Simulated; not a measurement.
## MoS2: converging an optical spectrum

Numerical settings are varied one series at a time, to find where the response of MoS2 stops changing and what that costs.

Program: an electronic-structure code. Level of theory: DFT, PBE, plane-wave PAW, default files, scalar-relativistic, independent-particle optical response without local fields. Results are calculated unless marked as measured.

### Step 1. The structure

The cell holds 3 atoms: 1 Mo and 2 S. Its edges and angles: a = 3.169 Å, b = 3.169 Å, c = 30.061 Å, α = 90.0°, β = 90.0°, γ = 120.0°. It derives from MoS2. One layer cut from layered MoS2. Vacuum lies along c. The height across the vacuum is the one that the program set for its solve, not the one typed.

Coordinates:

```cif
data_structure
_symmetry_space_group_name_H-M 'P 1'
_symmetry_Int_Tables_number 1
_cell_length_a 3.1690
_cell_length_b 3.1690
_cell_length_c 30.0606
_cell_angle_alpha 90.000
_cell_angle_beta 90.000
_cell_angle_gamma 120.000
_cell_volume 261.44
loop_
_atom_site_label
_atom_site_type_symbol
_atom_site_fract_x
_atom_site_fract_y
_atom_site_fract_z
_atom_site_occupancy
Mo1 Mo 0.00000 0.00000 0.31820 1
S2 S 0.66667 0.33333 0.26613 1
S3 S 0.66667 0.33333 0.37026 1
```

### Step 2. Relaxation

The structure was built or cut out here, so it is relaxed before any spectrum is computed.

The input, input.yaml:

```yaml
crystal:
  lattice:
    - [3.169, 0.0, 0.0]
    - [-1.5845, 2.7444345, 0.0]
    - [0.0, 0.0, 19.130296]
  atoms:
    - { symbol: Mo, position: [0.0, 0.0, 0.5] }
    - { symbol: S, position: [0.66666667, 0.33333333, 0.41818485] }
    - { symbol: S, position: [0.66666667, 0.33333333, 0.58181515] }
  periodic: [true, true, false]
kpoints:
  mp_grid: { grid: [8, 8, 1] }
scf:
  occupations: { method: fermi_dirac, width: 0.05 }
hamiltonian:
  xc: pbe
  pseudopotentials: { kind: paw }
output:
  forces: true
  stress: true
relax:
  f_tol: 0.02
  max_steps: 50
  cell: {}
```

Launch:

```bash
dft run input.yaml --threads 4 --pin off --max-ram 8192MiB --backend cpu --events-out ev --progress --plain --runs-dir out
```

Numbers of over 12 decimals in the logs are rounded to 6 here.

The log of the run:

```text
[...]
F+E_penalty+E_count = -6762.81580360 eV   max|allowed force component| = 1.842e-4 eV/Å   (the final SCF, on the basis selected at the relaxed cell)
  cell:  # Å, volume = 264.0345 Å³
    - [3.184683, 0.0, 0.0]
    - [-1.592342, 2.758017, 0.0]
    - [0.0, 0.0, 30.060592]
  atoms:
    - { symbol: Mo, position: [-2.4671622953265834e-17, -4.934324549294137e-17, 0.318196] }
    - { symbol: S, position: [0.666667, 0.333333, 0.266210] }
    - { symbol: S, position: [0.666667, 0.333333, 0.370181] }
[key lines of the parts left out:]
SCF converged after 6 iterations
Free energy (F): -6762.815804 eV
Fermi energy:    -5.056694 eV
P = ½ c Tr σ = -0.0013 N/m
```

Elapsed: 4.9 s, on 4 threads of Arm Neoverse V2, shared host; peak memory 0.48 GiB.

The relaxation ends with a largest force component of 1.8e-4 eV/Å.

### Step 3. Ground state and bands

The self-consistent density comes first; it also tells whether there is a gap, which decides the occupations and the need for a Drude term.

The input, input.yaml:

```yaml
crystal:
  lattice:
    - [3.1846831535, 0.0, 0.0]
    - [-1.5923415768, 2.7580165139, 0.0]
    - [0.0, 0.0, 18.13]
  atoms:
    - { symbol: Mo, position: [0.0, 0.0, 0.5] }
    - { symbol: S, position: [0.6666666667, 0.3333333333, 0.4138053063] }
    - { symbol: S, position: [0.6666666667, 0.3333333333, 0.5861946937] }
kpoints:
  mp_grid: { grid: [8, 8, 1] }
  band_path:
    path:
      - [0.0, 0.0, 0.0]
      - [0.5, 0.0, 0.0]
      - [0.33333333, 0.33333333, 0.0]
      - [0.0, 0.0, 0.0]
    npoints: 16
scf:
  occupations: { method: fermi_dirac, width: 0.05 }
  n_extra_bands: 7
hamiltonian:
  xc: pbe
  pseudopotentials: { kind: paw }
output:
  forces: true
  stress: true
  populations: true
  write_bands: true
```

The log of the run:

```text
[...]
Crystal: 3 atoms, lattice volume = 159.243 Å³
Basis set: ecut = 420 eV, 3121 PW (Γ), exchange–correlation on 48×48×250 points (8 copies of the dense FFT grid, shifted against one another)
Bands: 20, of which v1, the nominal top of the filled ones, is band 13 counted from 1 (12 counted from 0)
[...]
k-points: 10 of 64 (time reversal used)
[...]
SCF 1 converged in 9 iterations: F = -6762.815804 eV  dr2 = 1.96e-11
[...]
SCF converged after 9 iterations
[...]
Free energy (F): -6762.815804 eV
[...]
Fermi energy:    0.386939 eV
[...]
```

It took 2 s on 4 threads; peak memory 0.42 GiB; 7.5 s of CPU time.

There is a gap, 1.66 eV on the path, so no carriers' term is needed.

### Step 4. Spectrum

The spectrum is a sum over vertical transitions between filled and empty bands at the fixed density, so many empty bands are needed.

input.yaml, the sections that differ from step 3:

```yaml
kpoints:
  mp_grid: { grid: [8, 8, 1] }
scf:
  occupations: { method: fixed }
output:
  optics:
    e_range: [0, 15]
    de: 0.05
    sigma: 0.15
    nscf_kmesh: { grid: [21, 21, 1] }
    bands: { spectra_wanted_up_to: 15 }
# crystal, hamiltonian: as in step 3
```

The log of the run:

```text
[...]
Crystal: 3 atoms, lattice volume = 159.243 Å³
Basis set: ecut = 420 eV, 3121 PW (Γ)
Bands: 17, of which v1, the nominal top of the filled ones, is band 13 counted from 1 (12 counted from 0)
[...]
k-points: 10 of 64 (time reversal used)
[...]
SCF 1 converged in 9 iterations: F = -6762.815968 eV  dr2 = 5.35e-12
[...]
SCF converged after 9 iterations
Free energy (F): -6762.815968 eV
[...]
Fermi energy:    -0.497236 eV
[...]
(head of the table of spectra)
# eps_inf(xx yy zz) = 6.087452 6.087452 3.510834
# eps_inf_bands = all
# eps_inf_summed_bands(xx yy zz) = 6.067185 6.067185 3.492031
# eps_inf_completed(xx yy zz) = 6.087452 6.087452 3.510834
# k_sum = mesh_cells
# eps2_relative_error = 0.0078
# eps_inf_relative_error = 0.0037
# f_sum_n_eff(xx yy zz) = 19.732975 19.732975 19.913550 of n_electrons = 26.000000
# f_sum_n_eff_momentum_only(xx yy zz) = 21.348667 21.348667 21.474244
# n_bands = 48
# n_bands_set_by = photon_energy
# valid_up_to_ev = 19.261001
# evaluated_top_ev = 86.500000
# all_electron_strengths = true
# band_completion = completed
# lanczos_steps = 9
# wanted_up_to_ev = 15.000000
# change_inside_cells = 0.0003 (estimated)
```

The job ended after 19 s (4 threads; peak memory 0.91 GiB).

The absorbance of the free sheet, E ∥ x or y has structure finer than the step of the table below, so its rows give means over 0.5 eV, whole bins alone (the curve runs from 0 to 15 eV). Peaks (eV: height): 2.85: 27.3, 4.35: 18.2, 6.25: 15.4, 10.75: 18.0.

Absorbance of the free sheet, E ∥ x or y against photon energy; means over each step:

```
photon energy (eV)  absorbance of the free sheet, E ∥ x or y (%)
               1.0                                             0
               1.5                                         0.843
               2.0                                          4.48
               2.5                                          13.4
               3.0                                          20.0
               3.5                                          14.8
               4.0                                          15.2
               4.5                                          16.6
               5.0                                          15.3
               5.5                                          12.8
               6.0                                          14.8
               6.5                                          11.3
               7.0                                          8.89
               7.5                                          8.77
               8.0                                          4.90
               8.5                                          4.51
               9.0                                          8.09
               9.5                                          9.25
              10.0                                          11.7
              10.5                                          17.0
              11.0                                          16.1
              11.5                                          12.4
              12.0                                          12.8
              12.5                                          11.0
              13.0                                          10.2
              13.5                                          9.78
              14.0                                          8.95
              14.5                                          7.75
```

### Step 5. K-mesh of the sum at mesh points

A plain sum over mesh points converges slowly, because sharp features of the joint density of states are sampled at few places.

Changes to input.yaml since step 4:

```diff
@@ -21,3 +21,4 @@
     sigma: 0.15
-    nscf_kmesh: { grid: [21, 21, 1] }
+    nscf_kmesh: { grid: [8, 8, 1] }
+    kdotp_interpolation: "off"
     bands: { spectra_wanted_up_to: 15 }
```

The other runs of the series differ from it in this setting alone.

```
k-mesh of the sum at mesh points  static polarisability along x (Å)  against the last (%)  curve against the last (%)   time  memory (GiB)
                           8×8×1                              7.364                 +0.33                        27.1  3.9 s          0.45
                         10×10×1                              7.313                 -0.36                        21.3  4.8 s          0.46
                         14×14×1                              7.341                 +0.01                         9.6  7.1 s          0.48
                         19×19×1                               7.34                 -0.00                         6.7   11 s          0.58
                         26×26×1                               7.34                 +0.00                         2.3   18 s          0.77
                         35×35×1                               7.34                 +0.00                         0.0   30 s           1.1
```

The curve's departure is the area between Im ε of a run and of the last, over the area under the last, as far as both reach. Times are for 4 threads of Arm Neoverse V2, shared host.

The absorbance of the free sheet has structure finer than the step of the table below, so its rows give means over 0.25 eV, whole bins alone (the curve runs from 0 to 15 eV). Peaks (eV: height): 8×8×1 2.750: 28.0, 3.400: 18.8, 4.250: 26.2, 5.300: 17.2, 6.150: 17.0, 10.350: 23.6, 11.800: 16.4; 19×19×1 2.850: 27.3, 3.550: 17.4, 3.950: 17.7, 4.400: 20.7, 4.900: 17.0, 5.750: 15.3, 10.700: 18.8; 35×35×1 2.850: 27.3, 4.350: 18.3, 6.250: 15.5, 10.750: 18.0.

The runs together. The absorbance of the free sheet by photon energy; means over each step:

```csv
photon energy (eV),8×8×1 (%),19×19×1 (%),35×35×1 (%)
1.25,0,9.0e-4,0.00177
1.50,0.00710,0.391,0.413
1.75,2.08,3.31,3.22
2.00,9.52,4.43,4.58
2.25,1.71,5.37,5.28
2.50,9.73,12.5,12.5
2.75,26.3,24.7,24.8
3.00,20.7,20.6,20.5
3.25,16.0,12.0,12.3
3.50,15.4,15.9,15.3
3.75,7.37,14.5,15.5
4.00,11.6,15.5,14.6
4.25,24.0,16.3,17.2
4.50,17.3,17.5,16.8
4.75,13.6,14.1,14.8
5.00,11.4,15.3,15.5
5.25,16.9,15.5,14.5
5.50,13.3,10.9,12.1
5.75,13.0,14.5,14.2
6.00,13.5,15.0,14.6
6.25,14.7,14.6,14.9
6.50,11.2,10.7,10.6
6.75,10.8,9.56,9.49
7.00,9.17,9.26,9.16
7.25,8.43,7.65,7.87
7.50,8.07,9.07,9.02
7.75,4.89,7.89,7.70
8.00,4.75,3.91,4.30
8.25,5.97,4.65,4.36
8.50,5.44,4.05,4.21
8.75,7.52,6.23,5.99
9.00,8.48,8.11,8.46
9.25,8.38,8.84,8.84
9.50,5.97,9.95,9.39
9.75,8.24,8.42,9.25
10.00,7.20,12.1,11.4
10.25,19.7,15.5,15.6
10.50,21.4,16.7,17.1
10.75,17.5,18.2,17.6
11.00,14.4,15.9,16.1
11.25,8.77,13.7,14.1
11.50,10.1,12.8,12.4
11.75,15.4,11.2,11.3
12.00,14.9,13.1,12.9
12.25,14.1,12.8,13.1
12.50,9.00,10.8,10.7
12.75,8.92,10.0,9.92
13.00,12.4,10.5,10.2
13.25,10.1,10.4,10.6
13.50,7.09,8.91,9.51
13.75,9.83,10.3,9.99
14.00,10.4,9.27,8.95
14.25,7.09,7.64,7.77
14.50,7.23,8.16,8.08
14.75,7.89,6.45,6.92
```

Even the cheapest run, 8×8×1, lies within 1 % of the last. The whole curve is within 5 % from 26×26×1 on.

### Step 6. K-mesh with k·p interpolation

Interpolation inside the mesh's cells should converge on much coarser meshes.

Changes to input.yaml since step 5:

```diff
@@ -21,4 +21,3 @@
     sigma: 0.15
-    nscf_kmesh: { grid: [8, 8, 1] }
-    kdotp_interpolation: "off"
+    nscf_kmesh: { grid: [9, 9, 1] }
     bands: { spectra_wanted_up_to: 15 }
```

The other runs of the series differ from it in this setting alone.

```csv
k-mesh with k·p interpolation,static polarisability along x (Å),against the last (%),main peak (eV),curve against the last (%),time,memory (GiB)
9×9×1,7.34,+0.00,2.84,0.1,8.8 s,0.72
12×12×1,7.34,+0.00,2.84,0.1,10 s,0.79
15×15×1,7.339,+0.00,2.84,0.0,14 s,0.88
21×21×1,7.34,+0.01,2.84,0.3,19 s,0.91
30×30×1,7.339,+0.00,2.84,0.0,31 s,1.1
```

Times are for 4 threads of Arm Neoverse V2, shared host.

The absorbance of the free sheet has structure finer than the step of the table below, so its rows give means over 0.5 eV, whole bins alone (the curve runs from 0 to 15 eV). Peaks (eV: height): 9×9×1 = 15×15×1 2.85: 27.3, 4.35: 18.2, 6.25: 15.4, 10.75: 18.0; 30×30×1 2.85: 27.3, 4.35: 18.2, 6.25: 15.3, 10.75: 18.0.

The runs together. Absorbance of the free sheet against photon energy; means over each step:

| photon energy (eV) | 9×9×1 = 15×15×1 (%) | 30×30×1 (%) |
| --- | --- | --- |
| 1.0 | 0 | 0 |
| 1.5 | 0.809 | 0.810 |
| 2.0 | 4.52 | 4.52 |
| 2.5 | 13.4 | 13.4 |
| 3.0 | 20.0 | 20.0 |
| 3.5 | 14.8 | 14.8 |
| 4.0 | 15.2 | 15.2 |
| 4.5 | 16.6 | 16.6 |
| 5.0 | 15.3 | 15.4 |
| 5.5 | 12.8 | 12.8 |
| 6.0 | 14.8 | 14.8 |
| 6.5 | 11.3 | 11.3 |
| 7.0 | 8.87 | 8.87 |
| 7.5 | 8.79 | 8.79 |
| 8.0 | 4.90 | 4.90 |
| 8.5 | 4.48 | 4.48 |
| 9.0 | 8.08 | 8.09 |
| 9.5 | 9.25 | 9.25 |
| 10.0 | 11.8 | 11.8 |
| 10.5 | 17.0 | 17.0 |
| 11.0 | 16.1 | 16.1 |
| 11.5 | 12.4 | 12.4 |
| 12.0 | 12.8 | 12.8 |
| 12.5 | 11.0 | 11.0 |
| 13.0 | 10.2 | 10.2 |
| 13.5 | 9.79 | 9.79 |
| 14.0 | 8.96 | 8.96 |
| 14.5 | 7.75 | 7.75 |

Even the cheapest run, 9×9×1, lies within 1 % of the last. The whole curve is within 5 % from 9×9×1 on.

### Step 7. Number of bands

Each empty band adds transitions at higher energy and a little to the static response.

Changes to input.yaml since step 6:

```diff
@@ -21,3 +21,3 @@
     sigma: 0.15
-    nscf_kmesh: { grid: [9, 9, 1] }
-    bands: { spectra_wanted_up_to: 15 }
+    nscf_kmesh: { grid: [21, 21, 1] }
+    bands: { spectra_wanted_up_to: 6 }
```

The other runs of the series differ from it in this setting alone.

```csv
number of bands,polarisability from the summed bands alone (angstrom),against the last (%),main peak (eV),time,memory (GiB)
23 bands,7.067,-3.67,2.84,13 s,0.71
33 bands,7.282,-0.75,2.84,16 s,0.82
48 bands,7.311,-0.36,2.84,19 s,0.91
88 bands,7.33,-0.09,2.84,31 s,1.2
157 bands,7.337,+0.00,2.84,67 s,1.5
```

Times are for 4 threads of Arm Neoverse V2, shared host.

The runs together. Table of absorbance of the free sheet, 23 bands = 48 bands = 157 bands by photon energy; read off at these points:

photon energy (eV), absorbance of the free sheet, 23 bands = 48 bands = 157 bands (%) and a bar:
```
     1.20        0.0 
     1.40        0.0 
     1.60        1.1 #
     1.80        4.0 ####
     2.00        4.5 #####
     2.20        4.9 #####
     2.40        7.1 ########
     2.60       18.5 ####################
     2.80       26.9 ##############################
     2.85       27.3 ##############################
     3.00       20.8 #######################
     3.20       11.7 #############
     3.40       14.0 ###############
     3.60       16.3 ##################
     3.80       15.1 #################
     4.00       14.3 ################
     4.20       16.7 ##################
     4.35       18.2 ####################
     4.40       18.0 ####################
     4.60       15.5 #################
     4.80       14.6 ################
     5.00       15.4 #################
     5.20       15.7 #################
     5.40       11.8 #############
     5.60       12.8 ##############
     5.80       14.5 ################
     6.00       14.7 ################
```

From 33 bands on, the result stays within 1 % of the last run, at 23 % of its time. With the program's estimate for the higher bands added, the runs give 7.340 to 7.340, so the estimate removes most of this error.

### Step 8. Basis size

The basis has to describe filled and empty states alike.

Changes to input.yaml since step 7:

```diff
@@ -16,2 +16,4 @@
   pseudopotentials: { kind: paw }
+basis:
+  ecutwfc: 230.0
 output:
@@ -22,2 +24,2 @@
     nscf_kmesh: { grid: [21, 21, 1] }
-    bands: { spectra_wanted_up_to: 6 }
+    bands: { spectra_wanted_up_to: 15 }
```

The other runs of the series differ from it in this setting alone.

| basis size | static polarisability along x (Å) | against the last (%) | main peak (eV) | curve against the last (%) | time | memory (GiB) |
| --- | --- | --- | --- | --- | --- | --- |
| 230 eV | 7.364 | +0.33 | 2.82 | 3.2 | 9.6 s | 0.7 |
| 290 eV | 7.316 | -0.33 | 2.84 | 0.6 | 13 s | 0.76 |
| 360 eV | 7.34 | +0.00 | 2.84 | 0.1 | 16 s | 0.82 |
| 420 eV | 7.34 | +0.00 | 2.84 | 0.1 | 19 s | 0.91 |
| 520 eV | 7.34 | -0.00 | 2.84 | 0.1 | 26 s | 1 |
| 670 eV | 7.34 | +0.00 | 2.84 | 0.0 | 37 s | 1.3 |

Times are for 4 threads of Arm Neoverse V2, shared host.

Even the cheapest run, 230 eV, lies within 1 % of the last. The whole curve is within 5 % from 230 eV on.

### Step 9. K-mesh of the static perturbation run

This series holds local fields and the functional's kernel, unlike the sums above. Perturbation theory needs no empty bands, but the field response converges with the mesh more slowly than the energy.

The input, input.yaml:

```yaml
crystal:
  lattice:
    - [3.1846831535, 0.0, 0.0]
    - [-1.5923415768, 2.7580165139, 0.0]
    - [0.0, 0.0, 18.13]
  atoms:
    - { symbol: Mo, position: [0.0, 0.0, 0.5] }
    - { symbol: S, position: [0.6666666667, 0.3333333333, 0.4138053063] }
    - { symbol: S, position: [0.6666666667, 0.3333333333, 0.5861946937] }
  periodic: [true, true, false]
kpoints:
  mp_grid: { grid: [6, 6, 1] }
scf:
  occupations: { method: fixed }
hamiltonian:
  xc: pbe
  pseudopotentials: { kind: paw }
dielectric:
  field_mesh: kpoints
```

The other runs of the series differ from it in this setting alone.

| k-mesh of the static perturbation run | static polarisability along x (Å) | against the last (%) | time | memory (GiB) |
| --- | --- | --- | --- | --- |
| 6×6×1 | 6.736 | -2.79 | 7.6 s | 0.68 |
| 7×7×1 | 6.818 | -1.60 | 9.2 s | 0.72 |
| 10×10×1 | 6.913 | -0.23 | 17 s | 0.92 |
| 13×13×1 | 6.929 | +0.00 | 27 s | 1.2 |

Times are for 4 threads of Arm Neoverse V2, shared host.

From 10×10×1 on, the result stays within 1 % of the last run, at 65 % of its time.

### Step 10. Results

```json
{
 "k-mesh of the sum at mesh points": "8×8×1 (7.364 Å, 3.9 s)",
 "k-mesh with k·p interpolation": "9×9×1 (7.340 Å, 8.8 s)",
 "number of bands": "33 bands (7.282 angstrom, 16 s)",
 "basis size": "230 eV (7.364 Å, 9.6 s)",
 "k-mesh of the static perturbation run": "10×10×1 (6.913 Å, 17 s)"
}
```

In words: Settings that hold the static response within 1 %: number of bands (summed bands alone): 33 bands; k-mesh of the static perturbation run: 10×10×1; basis size: 230 eV; k-mesh of the sum at mesh points: 8×8×1; k-mesh with k·p interpolation: 9×9×1. The static response is most sensitive to the number of bands (summed bands alone), where the cheapest run is off by 3.7 %. For the whole curve within 5 %: k-mesh of the sum at mesh points: 26×26×1; k-mesh with k·p interpolation: 9×9×1; basis size: 230 eV. Converging each setting alone doesn't prove that they hold together. Convergence concerns the numerics only. In the base spectrum excitons and phonon-assisted transitions are missing, and so are local fields; PBE gaps are as a rule too small, which pulls the onset down and the polarisability up. In the base run ε includes the program's bounded estimate of what the bands above those summed add. In the base run the cell is 18.1 Å high, and the in-plane polarisability is (ε − 1) times that height over 4π; a run in another cell uses its own height.

[Logs are printed without paths, hosts, clocks, repeated set-up lines and the standing remarks that a program may print on its own settings, such as how far it seeks lower states.]

[Hosts, paths, dates, database ids (printed as entryN), source tags and the programs' standing remarks are cut or masked in the printed files.]
